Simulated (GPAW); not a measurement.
# Local fields in the dielectric function of BeTe (F-43m)

What do local fields and a kernel do to the response of BeTe (F-43m)?

Calculated with GPAW 26.7.0; PBE and many-body steps on it, plane waves.

The database entry behind the starting cell differs from later determinations by our own check (an axis about 1.5 % short against later determinations), so it need not match the best structure at ambient conditions.

## Step 1: The starting structure

It takes space group F-43m (No. 216, cubic). Conventional cell: a = 5.540 Å, b = 5.540 Å, c = 5.540 Å, α = 90.00°, β = 90.00°, γ = 90.00°. Nearest to Be lie 4 Te at 2.40 Å. Nearest to Te lie 4 Be at 2.40 Å. Farther neighbours and most contacts between anions are not listed.

As a file:

```xyz
2
Lattice="0.0000 2.7700 2.7700 2.7700 0.0000 2.7700 2.7700 2.7700 0.0000" Properties=species:S:1:pos:R:3 pbc="T T T"
Be    0.0000    0.0000    0.0000
Te    1.3850    1.3850    1.3850
```

The cell and positions come from the Crystallography Open Database and are kept as given unless a step says otherwise. Spin-orbit coupling is left out unless a step names it.

## Step 2: Empty states on the mesh, 10×10×10 mesh, 56 bands

This step: GPAW 26.7.0; DFT, PBE, plane waves, PAW.

The sums over transitions need many empty states on a uniform mesh; this step solves for them.

The input, run.py:

```python
import json
import numpy as np
from gpaw.mpi import world
from gpaw import GPAW

calc = GPAW('gs.gpw').fixed_density(kpts={'size': (10, 10, 10), 'gamma': True},
    nbands=65,
    convergence={'bands': 56},
    txt='nscf.txt')
calc.write('full.gpw', mode='all')
res = {}
kpts = calc.get_ibz_k_points()
res['kpts'] = kpts
res['eigenvalues'] = [calc.get_eigenvalues(kpt=k) for k in range(len(kpts))]
res['n_electrons'] = calc.get_number_of_electrons()

if world.rank == 0:
    with open('result.json', 'w') as f:
        json.dump(res, f, default=lambda x: x.tolist())
```

On the command line:

```
mpirun -n 8 gpaw python run.py
```

Numbers of over 12 decimals in the logs are rounded to 6 here.

Output:

```text
Diagonalizing LCAO Hamiltonian
Converting LCAO to pw mode
convergence criteria:
- Maximum integral of absolute [eigenst]ate change: 4e-08 eV^2 / valence electron
maximum number of iterations: 100

SCF iterations
|iter     |     time |      energy | eigst |  dens |
|iter:   1|  |             | +4.44 |       |
|iter:   2|  |             | +3.21 |       |
|iter:   3|  |             | +2.00 |       |
[...]
|iter:  12|  |             | -6.92 |       |
|iter:  13|  |             | -7.29 |       |
|iter:  14|  |             | -7.66c|       |
SCF steps: 14
  __  _  _
 | _ |_)|_||  |
 |__||  | ||/\| - 26.7.0

Input parameters:
  mode=PW(ecut=600.0),
  convergence={'bands': 56},
  gpts=array([24, 24, 24]),
  kpts=MonkhorstPack(size=(10, 10, 10), gamma=True),
  maxiter=100,
  nbands=65,
  occupations=Occupations(name='fermi-dirac', width=0.001, fixmagmom=False),
  parallel={},
  xc=XC(name='PBE')
# Writing to full.gpw (mode='all')
  [... matrices ...]

timing:  # [seconds]
  Total: 0.062  # ━━━━━━━━━━━━━━━━━━━━━━━━━━━━━━━━━━━━━━━━━━━━━━━━━━━━━━━━━━━
```

Elapsed: 19 s, on 8 MPI ranks of Arm Neoverse V1, shared host; peak memory 1.4 GiB.

This step gave:

* gap: 1.858 eV
* k of the valence top: 0, 0, 0
* k of the conduction bottom: 0.5, 0.5, 0
* least direct gap: 3.585 eV
* k points computed: 47
* lowest point of the top converged band, above the valence top: 51.1734 eV

On this mesh the gap is 1.858 eV.

## Step 3: RPA response

The response function is computed on a frequency grid, with local fields up to the given cutoff.

This step: linear response, RPA, on PBE, plane waves, PAW.

The input, run.py:

```python
import json
import numpy as np
from gpaw.mpi import world
from gpaw.response.df import DielectricFunction

df = DielectricFunction('full.gpw',
    ecut=50,
    nbands=56,
    eta=0.2,
    frequencies={'type': 'nonlinear', 'domega0': 0.05, 'omega2': 10.0},
    intraband=False,
    txt='df.txt')
res = {'optical': {}, 'eels': []}
for d in 'x':
    y0, y = df.get_dielectric_function(direction=d, xc='RPA', filename=None)
    res['optical'][d] = [y0.real, y0.imag, y.real, y.imag]
res['w'] = df.get_frequencies()
for q_c in [[0.1, 0, 0], [0.2, 0, 0], [0.5, 0, 0], [0.8, 0, 0], [1.2, 0, 0]]:
    res['eels'].append(df.get_eels_spectrum(q_c=q_c, xc='RPA', filename=None))

if world.rank == 0:
    with open('result.json', 'w') as f:
        json.dump(res, f, default=lambda x: x.tolist())
```

On the command line:

```
mpirun -n 8 gpaw python run.py
```

Output:

```text
Using integrator: PointIntegrator
NonLinearFrequencyDescriptor(from 0.000 to 71.529 eV, 362 points)
Nonperiodic BCs:  [False False False]
Using integrator: PointIntegrator
NonLinearFrequencyDescriptor(from 0.000 to 71.529 eV, 362 points)
Nonperiodic BCs:  [False False False]

Calculating chi0 body with:
    Ground state adapter containing:
    Number of spins: 1
    Number of kpoints: 1000
    Number of irreducible kpoints: 47
    Number of completely occupied states: 4
    Number of partially occupied states: 4
    Occupied states memory: 0.84375 M / cpu

    Linear response parametrization:
    q_c: [0.0, 0.0, 0.0]
    Number of frequency points: 362
    Planewave cutoff: 50.0
    Number of bands: 56
    Number of planewaves: 27
    Broadening (eta): 0.2
    comm.size: 8
    kncomm.size: 8
    blockcomm.size: 1

    Memory estimate of potentially large arrays:
        chi0_wGG: 4.026764 M / cpu
Integrating chi0 body.

Symmetries of q_c:
    Direct symmetries (Uq -> q): 24
    Indirect symmetries (TUq -> q): 24
In total 48 allowed symmetries.

  [... matrices ...]
47 groups of equivalent kpoints. 95.3% reduction.

Integral kind: spectral function

Calculating chi0 optical extensions with:
    Ground state adapter containing:
    Number of spins: 1
    Number of kpoints: 1000
    Number of irreducible kpoints: 47
    Number of completely occupied states: 4
    Number of partially occupied states: 4
    Occupied states memory: 0.84375 M / cpu

    Linear response parametrization:
    Number of frequency points: 362
    Planewave cutoff: 50.0
    Number of bands: 56
    Number of planewaves: 27
    Broadening (eta): 0.2
Integrating chi0 head and wings.

Symmetries of q_c:
    Direct symmetries (Uq -> q): 24
    Indirect symmetries (TUq -> q): 24
In total 48 allowed symmetries.

  [... matrices ...]
47 groups of equivalent kpoints. 95.3% reduction.

Integral kind: spectral function wings

Calculating chi0 body with:
    Ground state adapter containing:
    Number of spins: 1
    Number of kpoints: 1000
    Number of irreducible kpoints: 47
    Number of completely occupied states: 4
    Number of partially occupied states: 4
    Occupied states memory: 0.84375 M / cpu

    Linear response parametrization:
    q_c: [0.1, 0.0, 0.0]
    Number of frequency points: 362
    Planewave cutoff: 50.0
    Number of bands: 56
    Number of planewaves: 30
    Broadening (eta): 0.2
    comm.size: 8
    kncomm.size: 8
    blockcomm.size: 1

    Memory estimate of potentially large arrays:
        chi0_wGG: 4.971313 M / cpu
Integrating chi0 body.

Symmetries of q_c:
    Direct symmetries (Uq -> q): 6
    Indirect symmetries (TUq -> q): 0
In total 6 allowed symmetries.

  [... matrices ...]
220 groups of equivalent kpoints. 78.0% reduction.

Integral kind: spectral function

[... 4 further calls ...]
```

Elapsed: 15 s, on 8 MPI ranks; peak memory 1.8 GiB.

Numbers from this step:

| Item | Value |
| --- | --- |
| ε at zero frequency | 7.055 |
| the same without local fields | 7.930 |

The static value is 7.05.

RPA, broadening 0.2 eV. Table of ε₂ by photon energy; read off at these points:

```tsv
photon energy (eV)	xx, no local fields	xx, local fields
0	0	0
1	0.107	0.0890
2	0.286	0.236
3	0.854	0.694
4	7.92	6.26
5	24.1	19.2
6	17.1	14.7
7	5.01	5.26
8	4.08	3.59
9	2.82	3.24
10	1.68	1.75
11	1.31	1.33
12	0.926	1.03
13	0.691	0.748
14	0.648	0.693
15	0.469	0.494
16	0.457	0.504
17	0.271	0.321
18	0.199	0.271
19	0.173	0.187
20	0.200	0.209
21	0.171	0.181
22	0.160	0.191
23	0.123	0.167
24	0.106	0.153
25	0.0922	0.150
26	0.0784	0.137
27	0.0663	0.149
28	0.0590	0.114
29	0.0464	0.107
30	0.0473	0.0963
31	0.0372	0.0860
32	0.0343	0.0838
33	0.0326	0.0725
34	0.0279	0.0711
35	0.0232	0.0511
36	0.0236	0.0497
37	0.0188	0.0355
38	0.0178	0.0316
39	0.0146	0.0232
```

Optical limit, local fields. Table of loss function, xx by energy loss; read off at these points:

```tsv
energy loss (eV)	loss function, xx
0	0
1	0.00168
2	0.00366
3	0.00689
4	0.0263
5	0.0418
6	0.0678
7	0.0897
8	0.235
9	0.175
10	0.31
11	0.445
12	0.518
13	0.720
14	1.05
15	1.66
16	1.91
17	3.10
18	3.45
19	2.19
20	1.33
21	0.920
22	0.783
23	0.653
24	0.524
25	0.437
26	0.384
27	0.404
28	0.281
29	0.260
30	0.218
31	0.184
32	0.172
33	0.142
34	0.137
35	0.0949
36	0.0897
37	0.0622
38	0.0528
39	0.0375
```

RPA, local fields; q along the first reciprocal vector. Table of -Im 1/eps(q) by energy loss; read off at these points:

```tsv
energy loss (eV)	q = 0.196 1/A	q = 0.393 1/A	q = 0.982 1/A	q = 1.572 1/A	q = 2.357 1/A
0.0	0	0	0	0	0
2.0	0.00344	0.00317	0.00213	0.00161	0.00131
4.0	0.0196	0.0169	0.0123	0.00826	0.0105
6.0	0.0698	0.0517	0.0435	0.0473	0.0560
8.0	0.113	0.131	0.0924	0.130	0.110
10.0	0.303	0.245	0.190	0.181	0.108
12.0	0.540	0.462	0.369	0.180	0.129
14.0	0.976	0.803	0.355	0.218	0.146
16.0	1.89	1.63	0.650	0.330	0.164
18.0	3.45	3.25	1.51	0.473	0.165
20.0	1.68	1.83	1.46	0.535	0.182
20.6	1.38	1.52	1.68	0.571	0.194
22.0	0.951	1.04	1.57	0.725	0.261
24.0	0.530	0.568	1.22	0.766	0.271
26.0	0.385	0.422	0.924	0.869	0.329
27.6	0.275	0.330	0.569	0.948	0.335
28.0	0.270	0.306	0.517	0.877	0.339
30.0	0.169	0.187	0.289	0.835	0.309
32.0	0.103	0.111	0.158	0.514	0.350
34.0	0.0697	0.0666	0.103	0.335	0.353
36.0	0.0433	0.0450	0.0782	0.233	0.405
38.0	0.0288	0.0301	0.0544	0.150	0.407
```

## Step 4: ALDA response

This step: linear response, ALDA, on PBE, plane waves, PAW.

run.py, as its differences from that of step 3:

```diff
@@ -14,7 +14,7 @@
 for d in 'x':
-    y0, y = df.get_dielectric_function(direction=d, xc='RPA', filename=None)
+    y0, y = df.get_dielectric_function(direction=d, xc='ALDA', filename=None)
     res['optical'][d] = [y0.real, y0.imag, y.real, y.imag]
 res['w'] = df.get_frequencies()
-for q_c in [[0.1, 0, 0], [0.2, 0, 0], [0.5, 0, 0], [0.8, 0, 0], [1.2, 0, 0]]:
-    res['eels'].append(df.get_eels_spectrum(q_c=q_c, xc='RPA', filename=None))
+for q_c in [[0.5, 0, 0]]:
+    res['eels'].append(df.get_eels_spectrum(q_c=q_c, xc='ALDA', filename=None))
```

On the command line:

```
mpirun -n 8 gpaw python run.py
```

Output:

```text
Using integrator: PointIntegrator
NonLinearFrequencyDescriptor(from 0.000 to 71.529 eV, 362 points)
Nonperiodic BCs:  [False False False]
Using integrator: PointIntegrator
NonLinearFrequencyDescriptor(from 0.000 to 71.529 eV, 362 points)
Nonperiodic BCs:  [False False False]

Calculating chi0 body with:
    Ground state adapter containing:
    Number of spins: 1
    Number of kpoints: 1000
    Number of irreducible kpoints: 47
    Number of completely occupied states: 4
    Number of partially occupied states: 4
    Occupied states memory: 0.84375 M / cpu

    Linear response parametrization:
    q_c: [0.0, 0.0, 0.0]
    Number of frequency points: 362
    Planewave cutoff: 50.0
    Number of bands: 56
    Number of planewaves: 27
    Broadening (eta): 0.2
    comm.size: 8
    kncomm.size: 8
    blockcomm.size: 1

    Memory estimate of potentially large arrays:
        chi0_wGG: 4.026764 M / cpu
Integrating chi0 body.

Symmetries of q_c:
    Direct symmetries (Uq -> q): 24
    Indirect symmetries (TUq -> q): 24
In total 48 allowed symmetries.

  [... matrices ...]
47 groups of equivalent kpoints. 95.3% reduction.

Integral kind: spectral function

Calculating chi0 optical extensions with:
    Ground state adapter containing:
    Number of spins: 1
    Number of kpoints: 1000
    Number of irreducible kpoints: 47
    Number of completely occupied states: 4
    Number of partially occupied states: 4
    Occupied states memory: 0.84375 M / cpu

    Linear response parametrization:
    Number of frequency points: 362
    Planewave cutoff: 50.0
    Number of bands: 56
    Number of planewaves: 27
    Broadening (eta): 0.2
Integrating chi0 head and wings.

Symmetries of q_c:
    Direct symmetries (Uq -> q): 24
    Indirect symmetries (TUq -> q): 24
[...]
(0,0)   1.00000000  1.00000000  yes
      (1,-1)  0.00000000  0.00000000  yes
      (1,0)   0.00000000  0.00000000  yes
[...]
In total: 1.000000 of the surface norm square is covered on average
      In total: 1.000000 of the surface norm square could be covered on average

    RSHE of atom 1
      (l,m)   max weight  avg weight  included
[...]
In total: 0.999996 of the surface norm square is covered on average
      In total: 0.999996 of the surface norm square could be covered on average

  [... matrices ...]

Calculating chi0 body with:
    Ground state adapter containing:
    Number of spins: 1
    Number of kpoints: 1000
    Number of irreducible kpoints: 47
    Number of completely occupied states: 4
    Number of partially occupied states: 4
    Occupied states memory: 0.84375 M / cpu

    Linear response parametrization:
    q_c: [0.5, 0.0, 0.0]
    Number of frequency points: 362
    Planewave cutoff: 50.0
    Number of bands: 56
    Number of planewaves: 34
    Broadening (eta): 0.2
    comm.size: 8
    kncomm.size: 8
    blockcomm.size: 1

    Memory estimate of potentially large arrays:
        chi0_wGG: 6.385376 M / cpu
Integrating chi0 body.

Symmetries of q_c:
    Direct symmetries (Uq -> q): 6
    Indirect symmetries (TUq -> q): 6
In total 12 allowed symmetries.

  [... matrices ...]
116 groups of equivalent kpoints. 88.4% reduction.

Integral kind: spectral function

Calculating ALDA kernel
Calculating f(G)
    Calculating PAW corrections

    RSHE of atom 0
      (l,m)   max weight  avg weight  included
[...]
In total: 1.000000 of the surface norm square is covered on average
      In total: 1.000000 of the surface norm square could be covered on average

    RSHE of atom 1
      (l,m)   max weight  avg weight  included
[...]
(4,1)   0.00000000  0.00000000  yes
      (4,2)   0.00000000  0.00000000  yes
[... further lines of this kind ...]
      In total: 0.999996 of the surface norm square is covered on average
      In total: 0.999996 of the surface norm square could be covered on average
```

The job ended after 5.9 s (8 MPI ranks; peak memory 1.7 GiB; 46 s of CPU time).

Numbers from this step:

| Quantity | Value |
| --- | --- |
| ε at zero frequency | 7.520 |
| the same without local fields | 7.930 |

The static value is 7.52.

## Step 5: RPA response, local-field cutoff (10×10×10 mesh, 56 bands, screening to 5 eV, broadening 0.2 eV)

This step: linear response, RPA, on PBE, plane waves, PAW.

run.py, as its differences from that of step 4:

```diff
@@ -6,3 +6,3 @@
 df = DielectricFunction('full.gpw',
-    ecut=50,
+    ecut=5,
     nbands=56,
@@ -14,3 +14,3 @@
 for d in 'x':
-    y0, y = df.get_dielectric_function(direction=d, xc='ALDA', filename=None)
+    y0, y = df.get_dielectric_function(direction=d, xc='RPA', filename=None)
     res['optical'][d] = [y0.real, y0.imag, y.real, y.imag]
@@ -18,3 +18,3 @@
 for q_c in [[0.5, 0, 0]]:
-    res['eels'].append(df.get_eels_spectrum(q_c=q_c, xc='ALDA', filename=None))
+    res['eels'].append(df.get_eels_spectrum(q_c=q_c, xc='RPA', filename=None))
```

On the command line:

```
mpirun -n 8 gpaw python run.py
```

Output:

```text
Using integrator: PointIntegrator
NonLinearFrequencyDescriptor(from 0.000 to 71.529 eV, 362 points)
Nonperiodic BCs:  [False False False]
Using integrator: PointIntegrator
NonLinearFrequencyDescriptor(from 0.000 to 71.529 eV, 362 points)
Nonperiodic BCs:  [False False False]

Calculating chi0 body with:
    Ground state adapter containing:
    Number of spins: 1
    Number of kpoints: 1000
    Number of irreducible kpoints: 47
    Number of completely occupied states: 4
    Number of partially occupied states: 4
    Occupied states memory: 0.84375 M / cpu

    Linear response parametrization:
    q_c: [0.0, 0.0, 0.0]
    Number of frequency points: 362
    Planewave cutoff: 5.0
    Number of bands: 56
    Number of planewaves: 1
    Broadening (eta): 0.2
    comm.size: 8
    kncomm.size: 8
    blockcomm.size: 1

    Memory estimate of potentially large arrays:
        chi0_wGG: 0.00552368 M / cpu
Integrating chi0 body.

Symmetries of q_c:
    Direct symmetries (Uq -> q): 24
    Indirect symmetries (TUq -> q): 24
In total 48 allowed symmetries.

  [... matrices ...]
47 groups of equivalent kpoints. 95.3% reduction.

Integral kind: spectral function

Calculating chi0 optical extensions with:
    Ground state adapter containing:
    Number of spins: 1
    Number of kpoints: 1000
    Number of irreducible kpoints: 47
    Number of completely occupied states: 4
    Number of partially occupied states: 4
    Occupied states memory: 0.84375 M / cpu

    Linear response parametrization:
    Number of frequency points: 362
    Planewave cutoff: 5.0
    Number of bands: 56
    Number of planewaves: 1
    Broadening (eta): 0.2
Integrating chi0 head and wings.

Symmetries of q_c:
    Direct symmetries (Uq -> q): 24
    Indirect symmetries (TUq -> q): 24
In total 48 allowed symmetries.

  [... matrices ...]
47 groups of equivalent kpoints. 95.3% reduction.

Integral kind: spectral function wings

Calculating chi0 body with:
    Ground state adapter containing:
    Number of spins: 1
    Number of kpoints: 1000
    Number of irreducible kpoints: 47
    Number of completely occupied states: 4
    Number of partially occupied states: 4
    Occupied states memory: 0.84375 M / cpu

    Linear response parametrization:
    q_c: [0.5, 0.0, 0.0]
    Number of frequency points: 362
    Planewave cutoff: 5.0
    Number of bands: 56
    Number of planewaves: 2
    Broadening (eta): 0.2
    comm.size: 8
    kncomm.size: 8
    blockcomm.size: 1

    Memory estimate of potentially large arrays:
        chi0_wGG: 0.022095 M / cpu
Integrating chi0 body.

Symmetries of q_c:
    Direct symmetries (Uq -> q): 6
    Indirect symmetries (TUq -> q): 6
In total 12 allowed symmetries.

  [... matrices ...]
116 groups of equivalent kpoints. 88.4% reduction.

Integral kind: spectral function
```

Run time: 5.3 s. Hardware: 8 MPI ranks; peak memory 1.6 GiB.

This step gave:

- ε at zero frequency: 7.930
- the same without local fields: 7.930

The static value is 7.93.

(Part 1 of 2 ends here.)

[Paths, hosts, dates, memory and timing lines, banners, echoed tables and standing remarks are left out of the program output.]

[Logs are printed without paths, hosts, clocks, repeated set-up lines and the standing remarks that a program may print on its own settings, such as how far it seeks lower states.]

[Runs of the session that timed out or met a known fault of the program may be left out.]

[Hosts, paths, dates, database ids (printed as entryN), source tags and the programs' standing remarks are cut or masked in the printed files.]
